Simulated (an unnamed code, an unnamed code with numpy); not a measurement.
Computed results, one entry a study.

## Band extrema and thermoelectric coefficients of PbS (Galena)

It takes space group Fm-3m (No. 225, cubic). Conventional cell: a = 5.931 Å, b = 5.931 Å, c = 5.931 Å, α = 90.00°, β = 90.00°, γ = 90.00°. Pb has 6 S at 2.97 Å nearest. S has 6 Pb at 2.97 Å nearest. Farther neighbours and most contacts between anions are not listed.

```xyz
2
Lattice="0.0000 2.9657 2.9657 2.9657 0.0000 2.9657 2.9657 2.9657 0.0000" Properties=species:S:1:pos:R:3 pbc="T T T"
Pb    0.0000    0.0000    0.0000
S     2.9657    2.9657    2.9657
```

```yaml
method: DFT PBE, scalar-relativistic, plane waves, PAW
program: the unnamed code and the unnamed code with numpy post-processing
settings_of_one_run: cutoff 420 eV, 10×10×10 k-mesh, Gaussian occupations, smearing width 0.01 eV
cost: 4 runs, 4.6 s in all on 8 threads of Arm Neoverse N1, shared host (the runs of this entry)
notes: The database entry behind the starting cell differs from later determinations by our own check (about 0.1 % short). Semilocal functionals usually give gaps that are too small, and light masses that are too light along with them. Spin–orbit coupling is left out, which can shift and split bands of the heavier elements. The cell is held at the given size, where this functional leaves a pressure of 2.2 GPa; gaps, masses and elastic constants belong to that cell.
gap: 0.357 eV, direct
valence_band_maximum: L
conduction_band_minimum: L
electron_masses_m: 0.117, 0.156, 0.156
electron_valleys: 4
hole_masses_m: 0.117, 0.117, 0.134
hole_valleys: 4
seebeck_coefficient_at_300_k_n_type_1e19_cm_minus3_x_y_z: -186, -186, -186 µV/K
```

PbS (Galena) has a direct gap of 0.36 eV at this level, from L to L, with conductivity masses of 0.14 mₑ (from the curvature) for electrons and 0.12 mₑ for holes. It turns non-parabolic quickly (1.7 per eV), so the mass rises with filling.

[Launcher and loader lines and one remark on files are left out of these logs.]

[Logs are printed without paths, hosts, clocks, repeated set-up lines and the standing remarks that a program may print on its own settings, such as how far it seeks lower states.]

[Hosts, paths, dates, database ids (printed as entryN), source tags and the programs' standing remarks are cut or masked in the printed files.]
